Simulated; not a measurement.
# The valence band of Eu as photoemission sees it, part 3 of 4

What would valence photoemission of Eu look like, and what sets its shape?

DFT, PBE, plane-wave PAW, default files, scalar-relativistic (the session's first sound run).

So far. Step 3 (With spin–orbit coupling): Of the bands kept, 3 cross the Fermi level on this path (spinor bands, one electron each). Step 4 (With a Hubbard U): Of the bands kept, 5 cross the Fermi level on this path, both spins counted.

The database entry behind the starting cell differs from later determinations by our own check (about 0.5 % long), so it need not match the best structure at ambient conditions.

## (5) With LDA

This step: DFT, LDA, plane-wave PAW, default files, scalar-relativistic.

The run is repeated with LDA on the same cell, to see how much the levels hang on the functional.

File input.yaml:

```yaml
crystal:
  lattice:
    - [-2.303, 2.303, 2.303]
    - [2.303, -2.303, 2.303]
    - [2.303, 2.303, -2.303]
  atoms:
    - { symbol: Eu, position: [0.0, 0.0, 0.0], spin: 7.0 }
magnetization:
  spin_polarized: true
kpoints:
  mp_grid: { grid: [12, 12, 12] }
  band_path:
    path:
      - [[0.0, 0.0, 0.0], [0.5, -0.5, 0.5], [0.0, 0.0, 0.5], [0.0, 0.0, 0.0], [0.25, 0.25, 0.25], [0.5, -0.5, 0.5]]
      - [[0.25, 0.25, 0.25], [0.0, 0.0, 0.5]]
    npoints: 15
scf:
  occupations: { method: fermi_dirac, width: 0.05 }
  n_extra_bands: 8
hamiltonian:
  xc: lda
  pseudopotentials: { kind: paw }
output:
  forces: true
  stress: true
  dos:
    projected: true
    de: 0.05
    e_range: [-36, 12]
    nscf_kmesh: { grid: [22, 22, 22] }
  fatbands: true
```

Launch:

```bash
> dft run input.yaml --threads 2 --pin off --max-ram 4096MiB --backend cpu --events-out ev --progress --plain --runs-dir out
```

Numbers of over 12 decimals in the logs are rounded to 6 here.

Output:

```text
[...]
Crystal: 1 atoms, lattice volume = 48.859 Å³
Basis set: ecut = 420 eV, 959 PW (Γ)
Bands: 17, of which v1, the nominal top of the filled ones, is band 9 counted from 1 (8 counted from 0)
Symmetry: 48 space group operations
[...]
k-points: 72 of 1728
[...]
Starting moments: Σ|m| = 7 μB on 1 of 1 site
[...]
SCF iter  11: F=-8565.435048 eV  HF=-8565.435048 eV  |F-HF|=1.80e-8  |Δ(HF+E_count)|=   1.38e-8  Δρ=6.31e-6 (↑6.31e-6 ↓4.67e-7)  dr2=1.75e-8  dr2_m=4.46e-9  M=7.269 μB ∫|m|=7.269 μB  ethr=4.06e-11  ⟨swp⟩=2.1  Hψ=7704  notcnv=0
SCF 1 converged in 11 iterations: F = -8565.435048 eV  dr2 = 1.75e-8
[...]
SCF converged after 11 iterations
Magnetization: 7.2690 μB (12.1345 up, 4.8655 down)
Absolute magnetization: 7.2690 μB (∫|ρ↑−ρ↓|, with the PAW one-centre terms)
[...]
Per-site moments (μB) at R_I (Å): [(7.056390, 1.645427)]
Free energy (F): -8565.435048 eV
[...]
Internal energy: -8565.423223 eV  (E = F + TS)
E sigma→0 (E₀):  -8565.429135 eV
Entropy (-TS):   -0.011824 eV (-11.824 meV/atom)
Fermi energy:    7.374342 eV
[...]
--- Stress (GPa, compression-positive) ---
       -3.552971      -0.000000      -0.000000
        0.000000      -3.552971      -0.000000
        0.000000       0.000000      -3.552971
  P = ⅓ Tr σ = -3.5530 GPa (-35.530 kbar)
--- Band table (eV; the first three rows and the last of 144) ---
  k-point 0 ↑: bands = [... 5 lower, 6.8258, 6.8258, 6.8258, 6.9553, 6.9553, 6.9553, 6.9912, 9.0011, ... 4 higher]
  k-point 1 ↑: bands = [... 5 lower, 6.8256, 6.8277, 6.8300, 6.9487, 6.9517, 6.9523, 6.9809, 8.9065, ... 4 higher]
  k-point 2 ↑: bands = [... 5 lower, 6.8259, 6.8320, 6.8429, 6.9322, 6.9323, 6.9459, 6.9696, 8.6662, ... 4 higher]
  k-point 71 ↓: bands = [... 5 lower, 7.2580, 10.9661, 10.9661, 10.9661, 11.2110, 11.5178, 11.5178, 11.5178, ... 4 higher]
```

The job ended after 12 s (2 threads of Arm Neoverse V2, shared host; peak memory 0.46 GiB).

This step gave:

```
free energy                                    : -8565.4350 eV
energy at zero smearing                        : -8565.4291 eV
smearing term TS                               : 0.01182 eV
Fermi energy                                   : 7.374 eV
magnetization                                  : 7.269 μB
absolute magnetization                         : 7.269 μB
site moments                                   : 7.056 μB
pressure                                       : -3.553 GPa
share of occupied states in no projected shell : 0.0018 of the occupied states in the window
DOS at the Fermi level                         : 1.328 states/eV/cell
```

The electronic bands at the labelled points (eV, zero at the Fermi level; # counts the bands kept):

| point | up #7 | up #8 | up #9 | up #10 | down #1 | down #2 | down #3 | down #4 |
| --- | --- | --- | --- | --- | --- | --- | --- | --- |
| Γ | -0.43 | -0.39 | 1.62 | 1.62 | -3.52 | 2.54 | 2.54 | 2.54 |
| 0.47 of the way | -0.45 | -0.45 | 0.98 | 1.65 | -1.55 | 1.48 | 2.33 | 2.33 |
| H | -0.41 | -0.41 | -0.41 | 4.27 | -0.12 | -0.12 | 3.58 | 3.58 |
| 0.47 of the way | -0.42 | -0.29 | -0.19 | 1.74 | 0.07 | 0.37 | 2.20 | 2.44 |
| N | -0.43 | -0.41 | 0.46 | 0.57 | -0.91 | 1.16 | 1.26 | 3.65 |
| 0.47 of the way | -0.44 | -0.41 | 0.93 | 0.93 | -2.21 | 1.54 | 1.71 | 3.53 |
| Γ | -0.43 | -0.39 | 1.62 | 1.62 | -3.52 | 2.54 | 2.54 | 2.54 |
| 0.53 of the way | -0.44 | -0.44 | 0.57 | 0.57 | -1.61 | 1.25 | 1.25 | 3.81 |
| P | -0.45 | 0.05 | 0.05 | 0.05 | 0.76 | 0.76 | 0.76 | 3.13 |
| 0.53 of the way | -0.41 | -0.09 | -0.09 | 0.39 | 0.50 | 0.50 | 0.89 | 3.56 |
| H | -0.41 | -0.41 | -0.41 | 4.27 | -0.12 | -0.12 | 3.58 | 3.58 |
| jump to P | -0.45 | 0.05 | 0.05 | 0.05 | 0.76 | 0.76 | 0.76 | 3.13 |
| 0.47 of the way | -0.44 | -0.44 | 0.22 | 0.28 | -0.17 | 0.94 | 0.95 | 3.67 |
| N | -0.43 | -0.41 | 0.46 | 0.57 | -0.91 | 1.16 | 1.26 | 3.65 |

Of the projections kept (Eu s, Eu d, Eu f, not projected), the largest for each band there; the rest of the weight can lie on other orbitals:

| point | up #7 | up #8 | up #9 | up #10 | down #1 | down #2 | down #3 | down #4 |
| --- | --- | --- | --- | --- | --- | --- | --- | --- |
| Γ | Eu f 1.00 | Eu f 1.00 | Eu d 1.00 | Eu d 1.00 | Eu s 1.00 | Eu d 1.00 | Eu d 1.00 | Eu d 1.00 |
| H | Eu f 1.00 | Eu f 1.00 | Eu f 1.00 | not projected 1.00 | Eu d 1.00 | Eu d 1.00 | Eu f 0.80 | Eu f 0.80 |
| N | Eu f 1.00 | Eu f 1.00 | Eu d 1.00 | not projected 0.97 | Eu d 0.80 | not projected 0.96 | Eu d 1.00 | Eu f 0.95 |
| Γ | Eu f 1.00 | Eu f 1.00 | Eu d 1.00 | Eu d 1.00 | Eu s 1.00 | Eu d 1.00 | Eu d 1.00 | Eu d 1.00 |
| P | Eu f 1.00 | Eu d 0.93 | Eu d 0.93 | Eu d 0.93 | Eu d 0.94 | Eu d 0.94 | Eu d 0.94 | Eu s 0.53 |
| H | Eu f 1.00 | Eu f 1.00 | Eu f 1.00 | not projected 1.00 | Eu d 1.00 | Eu d 1.00 | Eu f 0.80 | Eu f 0.80 |

Maxima picked by a test of local sharpness, so broad peaks and shoulders can be missing; peaks within 0.45 eV of a curve's cut are left out. Valence peaks, by row:

| photon energy (eV) | binding energy (eV) | height (% of the maximum within 13 eV) | main shell | its share (%) |
| --- | --- | --- | --- | --- |
| 21.2 | 0.5 | 100 | Eu 4f | 71.78 |
| 60 | 0.5 | 100 | Eu 4f | 99.45 |
| 100 | 0.5 | 100 | Eu 4f | 99.94 |
| 1487 | 20.45 | 8.242 | Eu 5p | 99.75 |
| 1487 | 18.15 | 8.726 | Eu 5p | 99.68 |
| 1487 | 0.5 | 100 | Eu 4f | 99.15 |
| 8048 | 20.45 | 204.2 | Eu 5p | 99.91 |
| 8048 | 18.15 | 216.1 | Eu 5p | 99.89 |
| 8048 | 0.5 | 100 | Eu 4f | 92.68 |

Spectra as before, but with a recipe of its own (widths, and in some runs the light), which changes peak heights and what is resolved: Gaussian 0.1 eV, Lorentzian 0.05 eV plus 0.03 times the binding energy, unpolarised light, analyser at 60°, Fermi edge at 77 K; some photon energies differ too.

Side by side:

| quantity | this run | base run | difference |
| --- | --- | --- | --- |
| DOS at the Fermi level (states/eV/cell) | 1.3282 | 1.5102 | -0.182 |

## (6) With r²SCAN

This step: DFT, r2SCAN, plane-wave PAW, default files, scalar-relativistic.

The run is repeated with r²SCAN on the same cell, to see how much the levels hang on the functional.

input.yaml: that of step 5 with these lines changed.

```diff
@@ -20,3 +20,3 @@
 hamiltonian:
-  xc: lda
+  xc: r2scan
   pseudopotentials: { kind: paw }
```

Output:

```text
[...]
Crystal: 1 atoms, lattice volume = 48.859 Å³
Basis set: ecut = 500 eV, 1253 PW (Γ), exchange–correlation on 120×120×120 points (64 copies of the dense FFT grid, shifted against one another)
Bands: 17, of which v1, the nominal top of the filled ones, is band 9 counted from 1 (8 counted from 0)
Symmetry: 48 space group operations
[...]
k-points: 72 of 1728
[...]
Starting moments: Σ|m| = 7 μB on 1 of 1 site
[...]
SCF iter  17: F=-8780.155176 eV  HF=-8780.155176 eV  |F-HF|=4.89e-8  |Δ(HF+E_count)|=   6.37e-8  Δρ=1.16e-5 (↑1.16e-5 ↓6.45e-7)  dr2=5.91e-8  dr2_τ=2.25e-11  dr2_m=1.48e-8  M=7.750 μB ∫|m|=7.750 μB  ethr=8.54e-12  ⟨swp⟩=5.1  Hψ=10105  notcnv=0
SCF 1 converged in 17 iterations: F = -8780.155176 eV  dr2 = 5.91e-8
[...]
this state was not tested for a lower state beside it, because the mixer in use, unlike msr1, does not test its closes by its own steps (another_mixer; see scf.mixing.algorithm and scf.lower_state_search)
[...]
SCF converged after 17 iterations
Magnetization: 7.7498 μB (12.3749 up, 4.6251 down)
Absolute magnetization: 7.7498 μB (∫|ρ↑−ρ↓|, with the PAW one-centre terms)
[...]
Per-site moments (μB) at R_I (Å): [(7.279218, 1.645427)]
Free energy (F): -8780.155176 eV
[...]
Internal energy: -8780.141288 eV  (E = F + TS)
E sigma→0 (E₀):  -8780.148232 eV
Entropy (-TS):   -0.013888 eV (-13.888 meV/atom)
Fermi energy:    7.611685 eV
[...]
--- Stress (GPa, compression-positive) ---
       -1.212166      -0.000000       0.000000
        0.000000      -1.212166       0.000000
        0.000000      -0.000000      -1.212166
  P = ⅓ Tr σ = -1.2122 GPa (-12.122 kbar)
--- Band table (eV; the first three rows and the last of 144) ---
  k-point 0 ↑: bands = [... 5 lower, 6.9656, 6.9656, 6.9656, 7.0521, 7.0521, 7.0521, 7.0791, 9.5912, ... 4 higher]
  k-point 1 ↑: bands = [... 5 lower, 6.9653, 6.9675, 6.9703, 7.0461, 7.0491, 7.0491, 7.0705, 9.4773, ... 4 higher]
  k-point 2 ↑: bands = [... 5 lower, 6.9644, 6.9700, 6.9845, 7.0303, 7.0310, 7.0438, 7.0624, 9.1923, ... 4 higher]
  k-point 71 ↓: bands = [... 5 lower, 7.9376, 12.4162, 12.4162, 12.4162, 13.1720, 13.5679, 13.5679, 13.5679, ... 4 higher]
```

The job ended after 25 s (2 threads; peak memory 0.62 GiB; 48 s of CPU time).

Numbers from this step:

```
free energy                                    : -8780.1552 eV
energy at zero smearing                        : -8780.1482 eV
smearing term TS                               : 0.01389 eV
Fermi energy                                   : 7.612 eV
magnetization                                  : 7.750 μB
absolute magnetization                         : 7.750 μB
site moments                                   : 7.279 μB
pressure                                       : -1.212 GPa
share of occupied states in no projected shell : 0.0045 of the occupied states in the window
DOS at the Fermi level                         : 1.870 states/eV/cell
```

The electronic bands at the labelled points (eV, zero at the Fermi level; # counts the bands kept):

| point | up #7 | up #8 | up #9 | up #10 | down #1 | down #2 | down #3 | down #4 |
| --- | --- | --- | --- | --- | --- | --- | --- | --- |
| Γ | -0.57 | -0.54 | 1.97 | 1.97 | -3.08 | 3.19 | 3.19 | 3.19 |
| 0.47 of the way | -0.56 | -0.56 | 0.89 | 1.84 | -1.08 | 2.05 | 2.94 | 2.94 |
| H | -0.50 | -0.50 | -0.50 | 4.34 | 0.32 | 0.32 | 4.80 | 4.80 |
| 0.47 of the way | -0.52 | -0.42 | -0.39 | 1.90 | 0.54 | 0.81 | 2.94 | 3.07 |
| N | -0.55 | -0.54 | 0.14 | 0.63 | -0.41 | 1.59 | 1.79 | 4.79 |
| 0.47 of the way | -0.57 | -0.56 | 0.93 | 1.16 | -1.74 | 2.09 | 2.29 | 4.47 |
| Γ | -0.57 | -0.54 | 1.97 | 1.97 | -3.08 | 3.19 | 3.19 | 3.19 |
| 0.53 of the way | -0.57 | -0.57 | 0.63 | 0.63 | -1.13 | 1.77 | 1.77 | 4.94 |
| P | -0.55 | -0.11 | -0.11 | -0.11 | 1.21 | 1.21 | 1.21 | 4.38 |
| 0.53 of the way | -0.51 | -0.32 | -0.32 | 0.47 | 0.94 | 0.94 | 1.49 | 4.56 |
| H | -0.50 | -0.50 | -0.50 | 4.34 | 0.32 | 0.32 | 4.80 | 4.80 |
| jump to P | -0.55 | -0.11 | -0.11 | -0.11 | 1.21 | 1.21 | 1.21 | 4.38 |
| 0.47 of the way | -0.56 | -0.54 | -0.05 | 0.25 | 0.33 | 1.36 | 1.44 | 4.96 |
| N | -0.55 | -0.54 | 0.14 | 0.63 | -0.41 | 1.59 | 1.79 | 4.79 |

Of the projections kept (Eu s, Eu d, Eu f, not projected), the largest for each band there; the rest of the weight can lie on other orbitals:

| point | up #7 | up #8 | up #9 | up #10 | down #1 | down #2 | down #3 | down #4 |
| --- | --- | --- | --- | --- | --- | --- | --- | --- |
| Γ | Eu f 1.00 | Eu f 1.00 | Eu d 1.00 | Eu d 1.00 | Eu s 1.00 | Eu d 1.00 | Eu d 1.00 | Eu d 1.00 |
| H | Eu f 1.00 | Eu f 1.00 | Eu f 1.00 | not projected 1.00 | Eu d 1.00 | Eu d 1.00 | Eu f 0.51 | Eu f 0.51 |
| N | Eu f 1.00 | Eu f 1.00 | not projected 0.90 | Eu d 1.00 | Eu d 0.81 | not projected 0.97 | Eu d 1.00 | Eu d 0.92 |
| Γ | Eu f 1.00 | Eu f 1.00 | Eu d 1.00 | Eu d 1.00 | Eu s 1.00 | Eu d 1.00 | Eu d 1.00 | Eu d 1.00 |
| P | Eu f 1.00 | Eu d 0.89 | Eu d 0.89 | Eu d 0.89 | Eu d 0.94 | Eu d 0.94 | Eu d 0.94 | Eu s 0.66 |
| H | Eu f 1.00 | Eu f 1.00 | Eu f 1.00 | not projected 1.00 | Eu d 1.00 | Eu d 1.00 | Eu f 0.51 | Eu f 0.51 |

This run's widths, added to any smearing of the DOS itself: Gaussian 0.1 eV, Lorentzian 0.2 eV plus 0.08 an eV of depth. The intensity by binding energy, zero at the Fermi level; values in % of the maximum within 13 eV:

| binding energy (eV) | 21.2 eV | 40.8 eV | 400 eV | 1486.7 eV | 8047.8 eV |
| --- | --- | --- | --- | --- | --- |
| -1 | 1.63 | 0.905 | 0.785 | 0.828 | 1.54 |
| 0 | 35.5 | 9.00 | 6.24 | 7.03 | 13.7 |
| 1 | 42.9 | 17.1 | 14.4 | 15.2 | 23.1 |
| 2 | 11.4 | 2.17 | 1.13 | 1.51 | 7.31 |
| 3 | 2.87 | 0.684 | 0.379 | 0.525 | 3.79 |
| 4 | 0.780 | 0.318 | 0.187 | 0.261 | 2.23 |
| 5 | 0.315 | 0.211 | 0.111 | 0.159 | 1.34 |
| 6 | 0.188 | 0.179 | 0.0759 | 0.124 | 1.32 |
| 7 | 0.128 | 0.171 | 0.0567 | 0.110 | 1.46 |
| 8 | 0.0928 | 0.177 | 0.0454 | 0.107 | 1.68 |
| 9 | 0.0706 | 0.194 | 0.0387 | 0.112 | 1.98 |
| 10 | 0.0556 | 0.223 | 0.0351 | 0.124 | 2.39 |
| 11 | 0.0449 | 0.267 | 0.0340 | 0.144 | 2.97 |
| 12 | - | 0.334 | 0.0352 | 0.177 | 3.80 |
| 13 | - | 0.438 | 0.0394 | 0.228 | 5.06 |
| 14 | - | 0.609 | 0.0482 | 0.314 | 7.13 |
| 15 | - | 0.920 | 0.0661 | 0.471 | 10.9 |
| 16 | - | 1.58 | 0.106 | 0.806 | 18.7 |
| 17 | - | 3.38 | 0.216 | 1.72 | 40.2 |
| 18 | - | 9.58 | 0.600 | 4.86 | 114 |
| 19 | - | 11.3 | 0.703 | 5.71 | 134 |
| 20 | - | 6.97 | 0.437 | 3.54 | 83.1 |
| 21 | - | 11.2 | 0.695 | 5.66 | 133 |
| 22 | - | 8.06 | 0.503 | 4.09 | 96.1 |

Spectra as before, but with a recipe of its own (widths, and in some runs the light), which changes peak heights and what is resolved: Gaussian 0.1 eV, Lorentzian 0.2 eV plus 0.08 times the binding energy, unpolarised light, analyser at 54.7°, Fermi edge at 77 K; some photon energies differ too.

The two runs compared:

| quantity | this run | base run | difference |
| --- | --- | --- | --- |
| DOS at the Fermi level (states/eV/cell) | 1.8697 | 1.5102 | 0.359 |

## (7) Another Hubbard U: Eu 8.4 eV

This step: DFT, PBE+U, plane-wave PAW, default files, scalar-relativistic.

U isn't known exactly, so another value shows how far the peaks follow it.

input.yaml: that of step 6 with these lines changed.

```diff
@@ -20,4 +20,5 @@
 hamiltonian:
-  xc: r2scan
+  xc: pbe
   pseudopotentials: { kind: paw }
+  hubbard: [{ species: Eu, l: f, u_eff: 8.4 }]
 output:
```

Output:

```text
[...]
Crystal: 1 atoms, lattice volume = 48.859 Å³
Basis set: ecut = 420 eV, 959 PW (Γ), exchange–correlation on 54×54×54 points (8 copies of the dense FFT grid, shifted against one another)
Bands: 18, of which v1, the nominal top of the filled ones, is band 9 counted from 1 (8 counted from 0)
Symmetry: 48 space group operations
[...]
k-points: 72 of 1728
[...]
SCF iter   1: F=—  HF=-8764.221312 eV  |F-HF|=—  |Δ(HF+E_count)|=         —  Δρ=6.88e-2 (↑6.88e-2 ↓3.11e-2)  dr2=2.23e0  dr2_m=6.37e-1  M=7.186 μB ∫|m|=7.186 μB  β_m=0.30  ethr=3.10e-3  ⟨swp⟩=5.1  Hψ=11455  notcnv=0  defer=6
[...]
SCF iter   6: F=—  HF=-8766.287824 eV  |F-HF|=—  |Δ(HF+E_count)|=   3.04e-4  Δρ=2.61e-4 (↑2.61e-4 ↓1.77e-4)  dr2=4.17e-5  dr2_m=1.40e-5  M=7.344 μB ∫|m|=7.344 μB  β_m=0.96  ethr=5.75e-6  ⟨swp⟩=2.5  Hψ=4286  notcnv=0
Bands: 17, of which v1, the nominal top of the filled ones, is band 9 counted from 1 (8 counted from 0)
[...]
SCF iter   6: F=-8766.287952 eV  HF=-8766.287952 eV  |F-HF|=8.18e-8  |Δ(HF+E_count)|=   3.74e-6  Δρ=7.63e-6 (↑7.63e-6 ↓6.44e-6)  dr2=1.40e-8  dr2_m=1.82e-8  M=7.365 μB ∫|m|=7.365 μB  ethr=2.53e-10  ⟨swp⟩=7.1  Hψ=11919  notcnv=0
SCF 1 converged in 6 iterations: F = -8766.287952 eV  dr2 = 1.40e-8
[...]
SCF converged after 12 iterations (6 of them in the search for the orbital order of the open f shells)
Magnetization: 7.3651 μB (12.1826 up, 4.8174 down)
Absolute magnetization: 7.3651 μB (∫|ρ↑−ρ↓|, with the PAW one-centre terms)
[...]
Per-site moments (μB) at R_I (Å): [(7.147912, 1.645427)]
Free energy (F): -8766.287952 eV
[...]
Internal energy: -8766.276309 eV  (E = F + TS)
E sigma→0 (E₀):  -8766.282130 eV
Entropy (-TS):   -0.011644 eV (-11.644 meV/atom)
Fermi energy:    7.652614 eV
[...]
--- Stress (GPa, compression-positive) ---
       -0.174872      -0.000000      -0.000000
        0.000000      -0.174872      -0.000000
        0.000000       0.000000      -0.174872
  P = ⅓ Tr σ = -0.1749 GPa (-1.749 kbar)
--- Band table (eV; the first three rows and the last of 144) ---
  k-point 0 ↑: bands = [... 5 lower, 3.5585, 3.5585, 3.5585, 3.7088, 3.7088, 3.7088, 3.7591, 9.5060, ... 4 higher]
  k-point 1 ↑: bands = [... 5 lower, 3.5654, 3.5669, 3.6863, 3.7027, 3.7054, 3.7070, 3.7513, 9.4018, ... 4 higher]
  k-point 2 ↑: bands = [... 5 lower, 3.5841, 3.5900, 3.6868, 3.6971, 3.6977, 3.7359, 4.0836, 9.1397, ... 4 higher]
  k-point 71 ↓: bands = [... 5 lower, 7.6053, 12.5913, 12.5913, 12.5913, 13.7392, 13.7392, 13.7392, 15.6600, ... 4 higher]
Occupation matrices written to <dir>
```

Run time: 16 s. Hardware: 2 threads; peak memory 0.57 GiB; 30 s of CPU time.

This step gave:

| Quantity | Value |
| --- | --- |
| free energy | -8766.2880 eV |
| energy at zero smearing | -8766.2821 eV |
| smearing term TS | 0.01164 eV |
| Fermi energy | 7.653 eV |
| magnetization | 7.365 μB |
| absolute magnetization | 7.365 μB |
| site moments | 7.148 μB |
| pressure | -0.1749 GPa |
| share of occupied states in no projected shell | 0.002 of the occupied states in the window |
| DOS at the Fermi level | 1.214 states/eV/cell |

Electronic bands along the path, in eV, zero at the Fermi level; # counts the bands kept:

| point | up #8 | up #9 | up #10 | up #11 | down #1 | down #2 | down #3 | down #4 |
| --- | --- | --- | --- | --- | --- | --- | --- | --- |
| Γ | -3.90 | 1.84 | 1.84 | 1.84 | -3.48 | 2.75 | 2.75 | 2.75 |
| 0.47 of the way | -2.21 | 0.97 | 1.79 | 1.79 | -1.51 | 1.70 | 2.58 | 2.58 |
| H | -0.80 | -0.80 | 4.31 | 4.31 | -0.06 | -0.06 | 4.93 | 4.93 |
| 0.47 of the way | -0.56 | -0.32 | 1.84 | 1.93 | 0.15 | 0.42 | 2.55 | 2.72 |
| N | -1.50 | 0.48 | 0.62 | 3.17 | -0.83 | 1.20 | 1.40 | 4.25 |
| 0.47 of the way | -2.84 | 0.98 | 1.10 | 3.09 | -2.16 | 1.73 | 1.90 | 4.15 |
| Γ | -3.90 | 1.84 | 1.84 | 1.84 | -3.48 | 2.75 | 2.75 | 2.75 |
| 0.53 of the way | -2.25 | 0.66 | 0.66 | 3.46 | -1.56 | 1.41 | 1.41 | 4.58 |
| P | 0.08 | 0.08 | 0.08 | 3.32 | 0.82 | 0.82 | 0.82 | 3.96 |
| 0.53 of the way | -0.18 | -0.18 | 0.41 | 3.38 | 0.56 | 0.56 | 1.07 | 4.31 |
| H | -0.80 | -0.80 | 4.31 | 4.31 | -0.06 | -0.06 | 4.93 | 4.93 |
| jump to P | 0.08 | 0.08 | 0.08 | 3.32 | 0.82 | 0.82 | 0.82 | 3.96 |
| 0.47 of the way | -0.79 | 0.23 | 0.32 | 3.49 | -0.09 | 0.97 | 1.06 | 4.55 |
| N | -1.50 | 0.48 | 0.62 | 3.17 | -0.83 | 1.20 | 1.40 | 4.25 |

Of the projections kept (Eu s, Eu d, Eu f, not projected), the largest for each band there; the rest of the weight can lie on other orbitals:

| point | up #8 | up #9 | up #10 | up #11 | down #1 | down #2 | down #3 | down #4 |
| --- | --- | --- | --- | --- | --- | --- | --- | --- |
| Γ | Eu f 1.00 | Eu d 1.00 | Eu d 1.00 | Eu d 1.00 | Eu s 1.00 | Eu d 1.00 | Eu d 1.00 | Eu d 1.00 |
| H | Eu d 1.00 | Eu d 1.00 | not projected 1.00 | not projected 1.00 | Eu d 1.00 | Eu d 1.00 | not projected 0.96 | not projected 0.96 |
| N | Eu d 0.81 | not projected 1.00 | Eu d 1.00 | Eu d 0.92 | Eu d 0.79 | not projected 0.99 | Eu d 1.00 | Eu d 0.90 |
| Γ | Eu f 1.00 | Eu d 1.00 | Eu d 1.00 | Eu d 1.00 | Eu s 1.00 | Eu d 1.00 | Eu d 1.00 | Eu d 1.00 |
| P | Eu d 0.95 | Eu d 0.95 | Eu d 0.95 | Eu s 0.99 | Eu d 0.93 | Eu d 0.93 | Eu d 0.93 | Eu s 0.96 |
| H | Eu d 1.00 | Eu d 1.00 | not projected 1.00 | not projected 1.00 | Eu d 1.00 | Eu d 1.00 | not projected 0.96 | not projected 0.96 |

Maxima picked by a test of local sharpness, so broad peaks and shoulders can be missing; peaks within 0.45 eV of a curve's cut are left out. Valence peaks, by row:

| photon energy (eV) | binding energy (eV) | height (% of the maximum within 13 eV) | main shell | its share (%) |
| --- | --- | --- | --- | --- |
| 21.2 | 4 | 98.79 | Eu 4f | 98.01 |
| 21.2 | 0.55 | 100 | Eu 5d | 99.38 |
| 60 | 20.15 | 5.761 | Eu 5p | 99.27 |
| 60 | 17.75 | 6.234 | Eu 5p | 99.1 |
| 60 | 4 | 100 | Eu 4f | 99.95 |
| 1487 | 20.15 | 15.47 | Eu 5p | 99.64 |
| 1487 | 17.75 | 16.73 | Eu 5p | 99.55 |
| 1487 | 4 | 100 | Eu 4f | 99.88 |
| 5415 | 20.15 | 182.8 | Eu 5p | 99.88 |
| 5415 | 17.75 | 197.5 | Eu 5p | 99.84 |
| 5415 | 4 | 100 | Eu 4f | 98.84 |
| 5415 | 0.65 | 12.99 | Eu 5d | 74.73 |
| 8048 | 20.15 | 399.5 | Eu 5p | 99.9 |
| 8048 | 17.75 | 431.6 | Eu 5p | 99.88 |
| 8048 | 4 | 100 | Eu 4f | 97.42 |
| 8048 | 0.65 | 22.51 | Eu 5d | 66.07 |

Spectra as before, but with a recipe of its own (widths, and in some runs the light), which changes peak heights and what is resolved: Gaussian 0.45 eV, Lorentzian 0.1 eV plus 0.05 times the binding energy, unpolarised light, analyser at 60°, Fermi edge at 20 K; some photon energies differ too.

Side by side:

| quantity | this run | base run | difference |
| --- | --- | --- | --- |
| DOS at the Fermi level (states/eV/cell) | 1.2143 | 1.5102 | -0.296 |

[end of part 3 of 4]

[Logs are printed without paths, hosts, clocks, repeated set-up lines and the standing remarks that a program may print on its own settings, such as how far it seeks lower states.]

[Hosts, paths, dates, database ids (printed as entryN), source tags and the programs' standing remarks are cut or masked in the printed files.]

[Maps of the electrostatic potential energy from the program leave out the sawtooth potential of an applied field or a dipole correction, so their vacuum need not be flat; work functions include it.]

[Peak lists hold at most the 14 tallest peaks of each spectrum; further lines can be left out.]
